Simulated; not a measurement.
# YbI2 (P-3m1): phonon inputs changed, part 2 of 2

Aim: a phonon run on YbI2 (P-3m1) at the usual settings, then tests of other inputs against it.

DFT PBEsol+U, scalar-relativistic, plane waves, PAW.

So far, highest frequency on the path or at a solved wavevector (cm⁻¹): step 3 (phonons on a q mesh) 132.

## 4. Test: three SCF iterations

The change under test: three SCF iterations. The ground state may not be reached. Against the base run the input also has no typed dielectric and Born tensors and no q mesh.

The input, input.yaml:

```yaml
crystal:
  lattice:
    - [4.4168717702, 0.0, 0.0]
    - [-2.2084358851, 3.8251231582, 0.0]
    - [0.0, 0.0, 7.1047133531]
  atoms:
    - { symbol: Yb, position: [0.0, 0.0, 0.0] }
    - { symbol: I, position: [0.3333333333, 0.6666666667, 0.7503025151] }
    - { symbol: I, position: [0.6666666667, 0.3333333333, 0.2496974849] }
kpoints:
  mp_grid: { grid: [6, 6, 4] }
hamiltonian:
  xc: pbesol
  hubbard: { sites: [{ species: Yb, l: f, u_eff: 6.0 }] }
scf:
  occupations: { method: fixed }
  convergence: { dr2_threshold: 1.0e-10 }
  max_iter: 3
output:
  eigenvalues: true
phonons:
  method: dfpt
```

Command:

```bash
> dft run input.yaml --threads 4 --pin off --max-ram 14336MiB --backend cpu --events-out ev --progress --plain --runs-dir out
```

Numbers of over 12 decimals in the logs are rounded to 6 here.

What it wrote:

```text
Yb: projections on atomic orbitals take those of the free atom [Kr 4d10] 4f14 5s2 5p6 5d0 6s2, of charge +0.00 (hamiltonian.pseudopotentials.projection_atoms); the dataset's partial waves leave at most 1.5e-4 of an orbital's norm unspanned inside its sphere
I: projections on atomic orbitals take those of the free atom [Kr] 4d10 5s2 5p5, of charge +0.00 (hamiltonian.pseudopotentials.projection_atoms); the dataset's partial waves leave at most 9.4e-6 of an orbital's norm unspanned inside its sphere
Engine: dft, aarch64-unknown-linux-gnu
Pseudopotentials: kind: paw
Pseudopotential: Yb, paw, valence charge 24, recommended cutoff 420 eV (normal), Yb.paw
Pseudopotential: I, paw, valence charge 17, recommended cutoff 420 eV (normal), I.paw
Functional definition: PBEsol
  exchange = pbesol_x
  correlation = pbesol_c
Crystal: 3 atoms, lattice volume = 120.035 Å³
Basis set: ecut = 420 eV, 2333 PW (Γ), exchange–correlation on 60×60×96 points (8 copies of the dense FFT grid, shifted against one another)
Bands: 35, of which v1, the nominal top of the filled ones, is band 29 counted from 1 (28 counted from 0)
Symmetry: 12 space group operations
k-points: 47 of 144 (irreducible under 2 space group operations, time reversal used)
Non-local potential: Yb, projectors of the file, l = 0: 3, l = 1: 2, l = 2: 2, l = 3: 3
Non-local potential: I, projectors of the file, l = 0: 2, l = 1: 2, l = 2: 2, l = 3: 2
PAW form: soft (Blöchl's): semilocal exchange-correlation on the pseudo side does not see the compensation charge
PAW frozen core: Yb, regenerated for the run's functional, and the local potential with it (the file was generated under x = pbe(κ = 0.804, μ = 0.219515), c = pbe(β = 0.066725))
PAW frozen core: I, regenerated for the run's functional, and the local potential with it (the file was generated under x = pbe(κ = 0.804, μ = 0.219515), c = pbe(β = 0.066725))
PAW one-centre angular grid: Yb, 590 points (default); XC on 64 Gauss nodes
PAW one-centre angular grid: I, 590 points (default); XC on 64 Gauss nodes
Initial density: superposition of atomic densities (chi_scale 0.1, normalization cell)
Initial wavefunctions: pseudopotential atomic-orbital guess
Functional: x = pbesol(κ = 0.804, μ = 0.123457), c = pbesol(β = 0.046)
iter 1 solved again at ethr=2.39e-3 eV; its pass at ethr=3.10e-3 eV (dr2=1.39e0 eV) is discarded
SCF iter   1: F=—  HF=-28545.804119 eV  |F-HF|=—  |Δ(HF+E_count)|=         —  Δρ=3.25e-2  dr2=1.40e0  ethr=2.39e-3  ⟨swp⟩=10.1  Hψ=19626  notcnv=0
preconditioner: auto → Resta (q_TF=auto, 2.417 Å⁻¹)  ε∞=5.8  [insulator: Δε(μ)=3.261 eV  Ē_g=8.440 eV  n_scr=34 (ndim 8)  ℏωp=18.6 eV  f_vac=0.138  ε∞_Penn≈5.8]
SCF iter   2: F=—  HF=-28545.712771 eV  |F-HF|=—  |Δ(HF+E_count)|=   9.13e-2  Δρ=1.22e-2  dr2=1.72e-1  ethr=2.39e-3  ⟨swp⟩=10.4  Hψ=15075  notcnv=0
SCF iter   3: F=—  HF=-28545.521447 eV  |F-HF|=—  |Δ(HF+E_count)|=   1.91e-1  Δρ=1.21e-2  dr2=2.32e-1  ethr=2.97e-4  ⟨swp⟩=8.7  Hψ=14408  notcnv=0
Occupation matrices written to <dir>
Error: did not converge after 3 iterations: dr2 = 2.32e-1 (threshold 1.00e-10), under the density mixer `msr1`, which `scf.mixing.algorithm: auto` chose by the deck's other keys (type `scf.mixing.algorithm: msr1` to keep it); at k-index 0, counted from 0 in this SCF's own list of k-points, the highest band that the last eigensolve's fill by count filled, 5.581541 eV, and the lowest that it left empty, 9.193817 eV, la [...]
```

It took 4.3 s on 4 threads of Arm Neoverse V1, shared host; peak memory 0.56 GiB.

The run stopped without converging, so none of its numbers is a property of the system.

The program's message: “did not converge after 3 iterations: dr2 = 2.32e-1 (threshold 1.00e-10), under the density mixer `msr1`, which `scf.mixing.algorithm: auto` chose by the deck's other keys (type `scf.mixing.algorithm: …”

The fault put into the input: too few SCF iterations.

## 5. Test: symmetry off

The change under test: symmetry off. The result should not change, only the cost. Against the base run the input also has no typed dielectric and Born tensors and no q mesh.

input.yaml, as its differences from that of step 4:

```diff
@@ -9,2 +9,3 @@
     - { symbol: I, position: [0.6666666667, 0.3333333333, 0.2496974849] }
+  symmetry: { detect: false }
 kpoints:
@@ -17,3 +18,2 @@
   convergence: { dr2_threshold: 1.0e-10 }
-  max_iter: 3
 output:
```

What it wrote:

```text
[...]
Crystal: 3 atoms, lattice volume = 120.035 Å³
Basis set: ecut = 420 eV, 2333 PW (Γ), exchange–correlation on 60×60×96 points (8 copies of the dense FFT grid, shifted against one another)
Bands: 35, of which v1, the nominal top of the filled ones, is band 29 counted from 1 (28 counted from 0)
Symmetry: 1 space group operations
k-points: 76 of 144 (time reversal used)
[...]
SCF iter  13: F=-28545.478429 eV  HF=-28545.478429 eV  |F-HF|=7.28e-12  |Δ(HF+E_count)|=  1.86e-10  Δρ=6.20e-8  dr2=6.54e-12  ethr=1.00e-12  ⟨swp⟩=16.6  Hψ=20253  notcnv=0
SCF 1 converged in 13 iterations: F = -28545.478429 eV  dr2 = 6.54e-12
[...]
SCF converged after 13 iterations
Free energy (F): -28545.478429 eV
[...]
Internal energy: -28545.478429 eV  (E = F + TS)
E sigma→0 (E₀):  -28545.478429 eV
Fermi energy:    6.016981 eV
[...]
--- Band table (eV; the first three rows and the last of 76) ---
  k-point 0: bands = [... 25 lower, 5.5669, 5.9819, 5.9819, 6.0170, 9.3639, 10.3656, 10.3656, 10.3898, ... 2 higher]
  k-point 1: bands = [... 25 lower, 5.5669, 5.8235, 5.9561, 5.9561, 9.7089, 10.3279, 10.3279, 10.5463, ... 2 higher]
  k-point 2: bands = [... 25 lower, 5.5669, 5.7235, 5.9309, 5.9309, 9.8178, 10.2916, 10.2916, 10.9208, ... 2 higher]
  k-point 75: bands = [... 25 lower, 5.5414, 5.5499, 5.6976, 5.7368, 9.0964, 10.5265, 10.8709, 12.1510, ... 2 higher]
Occupation matrices written to <dir>
[...]
ASR residual: 2.861e-5 → 0.000e0 eV/Å²; symmetrization residual: 1.879e-7 eV/Å²
  ASR residual per site (eV/Å²): 2.32e-5 2.75e-5 2.86e-5
  Γ frequencies (cm⁻¹): 0.00 0.00 0.00 73.18 73.18 92.78 93.61 93.61 122.94
  non-analytic LO–TO correction: not included (Born effective charges unavailable; polar crystals: no LO–TO splitting at Γ)
```

The job ended after 3.2 min (4 threads; peak memory 3.8 GiB; 12 min of CPU time).

This step gave:

- sum-rule residual before enforcement: 2.86e-5 eV/Å²

Without the LO-TO term. Patterns of degenerate modes are one choice out of their space. The modes at Γ (shares of kinetic energy by element, %):

| mode | frequency (cm⁻¹) | symmetry | Yb % | I % |
| --- | --- | --- | --- | --- |
| 1 | 0.0 | acoustic | 41 | 59 |
| 2 | 0.0 | acoustic | 41 | 59 |
| 3 | 0.0 | acoustic | 41 | 59 |
| 4 | 73.2 | Eg | 0 | 100 |
| 5 | 73.2 | Eg | 0 | 100 |
| 6 | 92.8 | A1g | 0 | 100 |
| 7 | 93.6 | Eu | 59 | 41 |
| 8 | 93.6 | Eu | 59 | 41 |
| 9 | 122.9 | A2u | 59 | 41 |

With symmetry off the modes at Γ move by less than 0.1 cm⁻¹.

## 6. What came out

```
highest optical mode at the zone centre (no LO-TO term), base         : 123 cm⁻¹
lowest optical zone-centre mode, base                                 : 73.2 cm⁻¹
highest optical mode at the zone centre (no LO-TO term), symmetry off : 123 cm⁻¹
lowest optical zone-centre mode, symmetry off                         : 73.2 cm⁻¹
```

With three SCF iterations the run did not converge: too few SCF iterations. With symmetry off the modes at Γ move by less than 0.1 cm⁻¹. The program warns that the interpolation holds no quadrupole term, so branches close to Γ can be off in this crystal. Spin-orbit coupling is left out, which can matter for the heavy elements here. These are harmonic frequencies at zero temperature: anharmonic shifts, linewidths and thermal expansion are left out.

[Logs are printed without paths, hosts, clocks, repeated set-up lines and the standing remarks that a program may print on its own settings, such as how far it seeks lower states.]

[Hosts, paths, dates, database ids (printed as entryN), source tags and the programs' standing remarks are cut or masked in the printed files.]
